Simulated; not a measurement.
# H_i (antibonding, by C) in C (Fd-3m), charge −1

One charge state (−1) of a hydrogen interstitial in C (Fd-3m), run in a cell of 128 host atoms with 1 H put in.

Main program and level: unnamed code; plane-wave PAW DFT, PBEsol; relaxation and single points of a defect supercell at fixed charge in a uniform background.

### 1. Set-up

The cell holds 129 atoms: 128 C and 1 H. Its edges and angles: a = 10.353 Å, b = 10.353 Å, c = 10.353 Å, α = 60.0°, β = 60.0°, γ = 60.0°. It derives from C (space group Fd-3m). Nearest the centre at fractional (0.634, 0.455, 0.455): H129 at 0.00 Å, C85 at 1.13 Å, C84 at 1.61 Å, C78 at 1.61 Å, C86 at 1.61 Å, C109 at 1.79 Å, C115 at 1.79 Å, C117 at 1.79 Å. The cell carries charge −1.

Known beforehand: the electronic dielectric constant, 5.87, and the static one, 5.87, from a response run on this crystal (DFPT, PBEsol) at that run's own cell.

The relaxed host is scaled by +3.0 % along all axes; the dielectric constants are those of the unstrained host.

The cell's shortest repeat is 10.4 Å.

### 2. Relaxing the atoms, PBEsol

Random displacements of about 0.05 Å break the site symmetry at the start, so that the relaxation can reach a distorted minimum if there is one. Forces are taken at one point at (¼, ¼, ¼). The cell holds 1 electron more than the neutral one, with a uniform background that keeps it neutral on the whole.

File qm1.relax/input.yaml:

```yaml
crystal:
  lattice:
    - [0.0, 7.32074943, 7.32074943]
    - [7.32074943, 0.0, 7.32074943]
    - [7.32074943, 7.32074943, 0.0]
  atoms:
    - { symbol: C, position: [0.0, 0.0, 0.0] }
    - { symbol: C, position: [0.0625, 0.0625, 0.0625] }
[... 8 atom lines left out ...]
    - { symbol: C, position: [0.0, 0.25, 0.25] }
    - { symbol: C, position: [0.0625, 0.3125, 0.3125] }
    - { symbol: C, position: [0.0, 0.25, 0.5] }
[... 5 atom lines left out ...]
    - { symbol: C, position: [0.0, 0.5, 0.25] }
[... 26 atom lines left out ...]
    - { symbol: C, position: [0.3125, 0.3125, 0.5625] }
[... 1 atom line left out ...]
    - { symbol: C, position: [0.3125, 0.3125, 0.8125] }
[... 3 atom lines left out ...]
    - { symbol: C, position: [0.3125, 0.5625, 0.3125] }
    - { symbol: C, position: [0.25, 0.5, 0.5] }
    - { symbol: C, position: [0.3125, 0.5625, 0.5625] }
    - { symbol: C, position: [0.25, 0.5, 0.75] }
    - { symbol: C, position: [0.3125, 0.5625, 0.8125] }
[... 3 atom lines left out ...]
    - { symbol: C, position: [0.3125, 0.8125, 0.3125] }
    - { symbol: C, position: [0.25, 0.75, 0.5] }
    - { symbol: C, position: [0.3125, 0.8125, 0.5625] }
[... 7 atom lines left out ...]
    - { symbol: C, position: [0.5625, 0.0625, 0.5625] }
[... 1 atom line left out ...]
    - { symbol: C, position: [0.5625, 0.0625, 0.8125] }
[... 3 atom lines left out ...]
    - { symbol: C, position: [0.5625, 0.3125, 0.3125] }
    - { symbol: C, position: [0.5, 0.25, 0.5] }
    - { symbol: C, position: [0.5625, 0.3125, 0.5625] }
    - { symbol: C, position: [0.5, 0.25, 0.75] }
    - { symbol: C, position: [0.5625, 0.3125, 0.8125] }
[... 1 atom line left out ...]
    - { symbol: C, position: [0.5625, 0.5625, 0.0625] }
    - { symbol: C, position: [0.5, 0.5, 0.25] }
    - { symbol: C, position: [0.5625, 0.5625, 0.3125] }
    - { symbol: C, position: [0.5, 0.5, 0.5] }
    - { symbol: C, position: [0.5625, 0.5625, 0.5625] }
    - { symbol: C, position: [0.5, 0.5, 0.75] }
    - { symbol: C, position: [0.5625, 0.5625, 0.8125] }
[... 1 atom line left out ...]
    - { symbol: C, position: [0.5625, 0.8125, 0.0625] }
    - { symbol: C, position: [0.5, 0.75, 0.25] }
    - { symbol: C, position: [0.5625, 0.8125, 0.3125] }
    - { symbol: C, position: [0.5, 0.75, 0.5] }
[... 8 atom lines left out ...]
    - { symbol: C, position: [0.8125, 0.0625, 0.5625] }
[... 4 atom lines left out ...]
    - { symbol: C, position: [0.75, 0.25, 0.25] }
    - { symbol: C, position: [0.8125, 0.3125, 0.3125] }
    - { symbol: C, position: [0.75, 0.25, 0.5] }
    - { symbol: C, position: [0.8125, 0.3125, 0.5625] }
    - { symbol: C, position: [0.75, 0.25, 0.75] }
[... 2 atom lines left out ...]
    - { symbol: C, position: [0.8125, 0.5625, 0.0625] }
    - { symbol: C, position: [0.75, 0.5, 0.25] }
    - { symbol: C, position: [0.8125, 0.5625, 0.3125] }
    - { symbol: C, position: [0.75, 0.5, 0.5] }
    - { symbol: C, position: [0.8125, 0.5625, 0.5625] }
[... 4 atom lines left out ...]
    - { symbol: C, position: [0.75, 0.75, 0.25] }
[... 5 atom lines left out ...]
    - { symbol: H, position: [0.633796, 0.455401, 0.455401] }
  host:
    repeats: [4, 4, 4]
    atoms:
      - { symbol: C, position: [0.0, 0.0, 0.0] }
      - { symbol: C, position: [0.25, 0.25, 0.25] }
total_charge: -1
basis:
  ecutwfc: 420
  xc_grid: 2
hamiltonian:
  xc: pbesol
  pseudopotentials: { kind: paw, paw: { folder: soft_1 }, xc_functional: pbe }
kpoints:
  mp_grid: { grid: [1, 1, 1], shift: [0.25, 0.25, 0.25] }
scf:
  occupations: { method: fixed }
  max_iter: 100
output:
  forces: true
  charged_corrections:
    epsilon: 5.87
    static_epsilon: 5.87
    defect_position: [0.633796, 0.455401, 0.455401]
relax:
  f_tol: 0.02
  max_steps: 80
  random_displacement: { amplitude: 0.05, seed: 975 }
checkpoint:
  write: "../qm1.relax.run"
  compress: false
  write_wavefunctions: true
  write_every: 100000
```

The run is started by

```
dft run input.yaml --threads 4 --pin off --max-ram 7536MiB --backend cpu --events-out ev --progress --plain --runs-dir out
```

Numbers of over 12 decimals in the logs are rounded to 6 here.

Output:

```text
[... repeated set-up lines and file paths are left out, and long positions are rounded to six places ...]
Engine: dft, aarch64-unknown-linux-gnu
Pseudopotentials: kind: paw
Pseudopotential: C, paw, valence charge 4, recommended cutoff 420 eV (normal), soft_1/C.paw
Pseudopotential: H, paw, valence charge 1, recommended cutoff 420 eV (normal), soft_1/H.paw
Functional definition: PBEsol
  exchange = pbesol_x
  correlation = pbesol_c
Crystal: 129 atoms, lattice volume = 784.687 Å³
Basis set: ecut = 420 eV, 15353 PW (Γ), exchange–correlation on 144×144×144 points (8 copies of the dense FFT grid, shifted against one another)
Bands: 386, of which v1, the nominal top of the filled ones, is band 257 counted from 1 (256 counted from 0)
Symmetry: 1 space group operations
k-points: 1
Non-local potential: C, projectors of the file, l = 0: 2, l = 1: 2, l = 2: 1
Non-local potential: H, projectors of the file, l = 0: 2, l = 1: 1
PAW form: soft (Blöchl's): semilocal exchange-correlation on the pseudo side does not see the compensation charge
PAW frozen core: C, regenerated for the run's functional, and the local potential with it (the file was generated under x = pbe(κ = 0.804, μ = 0.219515), c = pbe(β = 0.066725))
PAW one-centre angular grid: C, 110 points (default); XC on 64 Gauss nodes
PAW one-centre angular grid: H, 110 points (default); XC on 64 Gauss nodes
Initial density: superposition of atomic densities (chi_scale 0.1, normalization cell, long waves kept (reshape's long-wave potential 0.04 eV rms))
Initial wavefunctions: pseudopotential atomic-orbital guess
Functional: x = pbesol(κ = 0.804, μ = 0.123457), c = pbesol(β = 0.046)
SCF iter   1: F=—  HF=-31580.834058 eV  |F-HF|=—  |Δ(HF+E_count)|=         —  Δρ=1.21e-1  dr2=8.22e1  ethr=3.10e-3  ⟨swp⟩=4.0  Hψ=1306  notcnv=0  defer=125
preconditioner: auto → Resta (q_TF=auto, 2.543 Å⁻¹)  ε∞=4.4  [insulator: Δε(μ)=1.643 eV  Ē_g=16.196 eV  n_scr=228 (ndim 8)  ℏωp=30.1 eV  f_vac=0.000  ε∞_Penn≈4.4]
SCF iter   2: F=—  HF=-31559.863286 eV  |F-HF|=—  |Δ(HF+E_count)|=    2.10e1  Δρ=6.60e-2  dr2=2.47e1  ethr=3.10e-3  ⟨swp⟩=2.0  Hψ=660  notcnv=0  defer=120
SCF iter   3: F=—  HF=-31550.962512 eV  |F-HF|=—  |Δ(HF+E_count)|=    8.90e0  Δρ=6.43e-3  dr2=2.36e-1  ethr=3.10e-3  ⟨swp⟩=2.0  Hψ=660  notcnv=0  defer=120
SCF iter   4: F=—  HF=-31551.026790 eV  |F-HF|=—  |Δ(HF+E_count)|=   6.43e-2  Δρ=2.30e-3  dr2=2.76e-2  ethr=4.58e-5  ⟨swp⟩=3.0  Hψ=426  notcnv=0  defer=127
SCF iter   5: F=—  HF=-31551.043627 eV  |F-HF|=—  |Δ(HF+E_count)|=   1.68e-2  Δρ=4.47e-4  dr2=1.53e-3  ethr=5.37e-6  ⟨swp⟩=3.0  Hψ=526  notcnv=0  defer=127
SCF iter   6: F=—  HF=-31551.043190 eV  |F-HF|=—  |Δ(HF+E_count)|=   4.37e-4  Δρ=1.07e-4  dr2=5.76e-5  ethr=2.98e-7  ⟨swp⟩=2.0  Hψ=540  notcnv=0  defer=120
SCF iter   7: F=-31551.043224 eV  HF=-31551.043225 eV  |F-HF|=9.43e-7  |Δ(HF+E_count)|=   3.54e-5  Δρ=2.56e-5  dr2=3.72e-6  ethr=1.95e-9  ⟨swp⟩=5.0  Hψ=1066  notcnv=0
SCF 1 converged in 7 iterations: F = -31551.043224 eV  dr2 = 3.72e-6
  greatest PAW one-centre occupation: 0.647 electrons in one spin orbital (limit 2), on the C atom at site 53 (counted from 0), in its partial waves of l = 0
relax step   1: F+E_penalty+E_count = -31551.04322445 eV  Δ(F+E_penalty+E_count) = +0.000e0 eV  max|allowed force component| = 3.308e0 eV/Å  Δτ_max = 0.0000 Å  (7 SCF iters, dr2 threshold 1.00e-5 eV, accepted)
[... the SCF cycles and remarks between the steps are left out from here to the last step ...]
relax step   2: F+E_penalty+E_count = -31556.19769298 eV  Δ(F+E_penalty+E_count) = -5.154e0 eV  max|allowed force component| = 1.791e0 eV/Å  Δτ_max = 0.1737 Å  (5 SCF iters, dr2 threshold 1.00e-4 eV, accepted)
relax step   3: F+E_penalty+E_count = -31557.87278802 eV  Δ(F+E_penalty+E_count) = -1.675e0 eV  max|allowed force component| = 7.124e-1 eV/Å  Δτ_max = 0.2000 Å  (5 SCF iters, dr2 threshold 1.00e-4 eV, accepted)
relax step   4: F+E_penalty+E_count = -31557.98531981 eV  Δ(F+E_penalty+E_count) = -1.125e-1 eV  max|allowed force component| = 3.055e-1 eV/Å  Δτ_max = 0.0311 Å  (4 SCF iters, dr2 threshold 8.03e-5 eV, accepted)
relax step   5: F+E_penalty+E_count = -31557.99534033 eV  Δ(F+E_penalty+E_count) = -1.002e-2 eV  max|allowed force component| = 7.377e-2 eV/Å  Δτ_max = 0.0263 Å  (4 SCF iters, dr2 threshold 1.48e-5 eV, accepted)
SCF iter   1: F=—  HF=-31557.997116 eV  |F-HF|=—  |Δ(HF+E_count)|=         —  Δρ=3.68e-4  dr2=8.24e-4  ethr=6.92e-7  ⟨swp⟩=5.0  Hψ=734  notcnv=0  defer=127
SCF iter   2: F=—  HF=-31557.996907 eV  |F-HF|=—  |Δ(HF+E_count)|=   2.09e-4  Δρ=1.72e-4  dr2=1.26e-4  ethr=1.60e-7  ⟨swp⟩=2.0  Hψ=446  notcnv=0  defer=120
SCF iter   3: F=—  HF=-31557.996870 eV  |F-HF|=—  |Δ(HF+E_count)|=   3.78e-5  Δρ=3.88e-5  dr2=7.18e-6  ethr=2.46e-8  ⟨swp⟩=3.0  Hψ=506  notcnv=0  defer=120
SCF iter   4: F=—  HF=-31557.996165 eV  |F-HF|=—  |Δ(HF+E_count)|=   7.04e-4  Δρ=7.07e-6  dr2=2.27e-7  ethr=1.40e-9  ⟨swp⟩=3.0  Hψ=522  notcnv=0  defer=120
SCF iter   5: F=-31557.996165 eV  HF=-31557.996165 eV  |F-HF|=5.34e-9  |Δ(HF+E_count)|=   1.64e-8  Δρ=1.47e-6  dr2=1.52e-8  ethr=1.95e-11  ⟨swp⟩=4.0  Hψ=917  notcnv=0
SCF 6 converged in 5 iterations: F = -31557.996165 eV  dr2 = 1.52e-8
relax step   6: F+E_penalty+E_count = -31557.99616525 eV  Δ(F+E_penalty+E_count) = -8.249e-4 eV  max|allowed force component| = 1.774e-2 eV/Å  Δτ_max = 0.0054 Å  (5 SCF iters, accepted)
NSCF: frozen V_eff on 1 k-points
the band table was solved once a step of the walk had ended and its energy, with any forces and stress, was formed, with the checks that follow a solve (1868 applications of the Hamiltonian). They found nothing against the state; [...]
SCF converged after 5 iterations
Free energy (F): -31557.996165 eV
Harris-Foulkes:  -31557.996165 eV  (|F-HF|=5.34e-9)
Internal energy: -31557.996165 eV  (E = F + TS)
E sigma→0 (E₀):  -31557.996165 eV
Fermi energy:    14.324287 eV
--- Per-component energies (eV) ---
  E_band       = 1780.829629
  E_kinetic    = 11214.745161
  E_local      = -7455.673639  (includes V_loc(G=0)·N_el)
  E_nonlocal   = 2905.571405
  E_hartree    = 1757.798763
  E_xc         = -6003.255410
  E_vxc        = -7433.202618  (∫ρ·V_xc dr)
  E_paw        = -12269.429382  (= ΣΔE_a)
  E_vpaw       = -966.208792  (= ΣTr[D̂ρ^β])
  E_aug_tail   = 0.000926  (compensation charges beyond the density's cutoff)
  E_ewald      = -21710.454852
  E_core_change = 2.700862  (= ΣΔE_core)
  E_smearing   = -0.000000  (= −TS)
  E_closure    = -0.000000  (closes the sum)
  E_deformation_potential = -19.997087  (in the stress; not in F)
  Σ components = -31557.996165   (vs F -31557.996165, Δ=0.00e0)
--- Forces (eV/Å), atoms counted from 1 ---
  atom   1  C     -0.00078343    -0.00192058     0.00189646
  atom   2  C      0.00073302     0.00056843    -0.00070539
  [... 75 atoms left out ...]
  atom  78  C     -0.00904328     0.00471707    -0.00106128
  [... 5 atoms left out ...]
  atom  84  C     -0.00799713    -0.00406392     0.00463469
  atom  85  C     -0.00252157     0.01286318     0.00472959
  atom  86  C      0.00248290     0.00827620     0.00674890
  [... 21 atoms left out ...]
  atom 108  C      0.00114501    -0.00030102    -0.00266277
  atom 109  C     -0.00053038     0.00071716     0.00407623
  atom 110  C     -0.00131508     0.00189519     0.00091104
  [... 4 atoms left out ...]
  atom 115  C      0.00204512     0.00447025    -0.00147358
  [... 1 atom left out ...]
  atom 117  C      0.00024314    -0.00241592    -0.00062158
  [... 11 atoms left out ...]
  atom 129  H     -0.00251903    -0.00494720    -0.00455661
  max |Σ_I F_I| component: 3.16e-5 eV/Å
--- Charged-cell corrections in eV (Makov–Payne, q = -1.000 e, ε = 5.870) ---
  F (periodic)     = -31557.996165  (uncorrected; the corrections below are reported, never added to it)
  E_corr1          = +0.384082  (monopole, q²α_M/2εL)
  F Makov-Payne    = -31557.612083  (F + E_corr1; no measured alignment; for a localised charge, not one spread in a band: unchecked)
  no potential alignment in this run, which stands beside a crystal: run the host's input off dft write-host-input, and read the two finished runs by dft place-levels (neither reads a slab, a wire or a sheet, whose cell leaves a vacuum)
--- Band table (eV) ---
  k-point 0: bands = ["-8.4976", "-7.6858", "-7.2102", "-7.1374", [... 378 left out ...] "22.2118", "22.2431", "22.2571", "22.2780"]
--- Relaxed structure (6 steps of the walk, 6 accepted, 0 SCFs on fresh bases) ---
  F+E_penalty+E_count = -31557.99616525 eV   max|allowed force component| = 1.774e-2 eV/Å
  atoms:
    - { symbol: C, position: [-0.000823, 9.356001831583422e-5, 0.000290] }
    - { symbol: C, position: [0.061746, 0.062631, 0.062812] }
    [... 75 atoms left out ...]
    - { symbol: C, position: [0.564463, 0.306038, 0.564894] }
    [... 5 atoms left out ...]
    - { symbol: C, position: [0.564483, 0.564708, 0.306214] }
    - { symbol: C, position: [0.544558, 0.484894, 0.485046] }
    - { symbol: C, position: [0.564158, 0.564592, 0.564763] }
    [... 21 atoms left out ...]
    - { symbol: C, position: [0.813601, 0.311003, 0.311176] }
    - { symbol: C, position: [0.752369, 0.243869, 0.501850] }
    - { symbol: C, position: [0.813571, 0.310942, 0.564481] }
    [... 4 atoms left out ...]
    - { symbol: C, position: [0.752385, 0.501665, 0.244038] }
    [... 1 atom left out ...]
    - { symbol: C, position: [0.752411, 0.501912, 0.502098] }
    [... 11 atoms left out ...]
    - { symbol: H, position: [0.673951, 0.441382, 0.441571] }
```

Wall time 90 s (4 threads of Arm Neoverse V1, shared host); peak memory 2 GiB; 5.6 min of CPU time.

The steps of the relaxation:

```csv
step,energy less that of the first step (eV),largest force component (eV/Å)
1,0.0000,3.3076
2,-5.1545,1.7906
3,-6.8296,0.7124
4,-6.9421,0.3055
5,-6.9521,0.0738
6,-6.9529,0.0177
```

The atoms that moved most (Å, from the sites as typed, ahead of the random displacement, the mean shift of all atoms taken out):

```csv
atom,dx,dy,dz,length
C85,-0.221,0.218,0.218,0.379
H129,-0.204,0.194,0.194,0.342
C54,0.098,-0.091,-0.091,0.162
C117,0.029,0.034,0.034,0.056
C84,-0.030,-0.031,0.033,0.054
C78,-0.030,0.033,-0.031,0.054
C86,0.031,0.030,0.030,0.052
C115,-0.032,-0.025,0.032,0.052
```

The largest force component ends at 0.0177 eV/Å, within the tolerance of 0.02 eV/Å. The energy fell by 6.95 eV, counted from the randomly displaced start.

Neighbours of H129 at the end:

```csv
atom,distance (Å)
C85,1.094
C109,1.673
C115,1.674
C117,1.690
C84,1.797
C78,1.797
C86,1.809
C108,1.911
C110,1.924
C116,1.924
```

(Part 1 of 2 ends here.)

[Logs are printed without paths, hosts, clocks, repeated set-up lines and the standing remarks that a program may print on its own settings, such as how far it seeks lower states.]

[Hosts, paths, dates, database ids (printed as entryN), source tags and the programs' standing remarks are cut or masked in the printed files.]

[A defect's name tells the site on which it was built; relaxed atoms can leave that site.]

[For some hosts the program warned that the k-mesh of the response run may be too coarse for force constants and the static dielectric constant; such warnings are not shown here.]
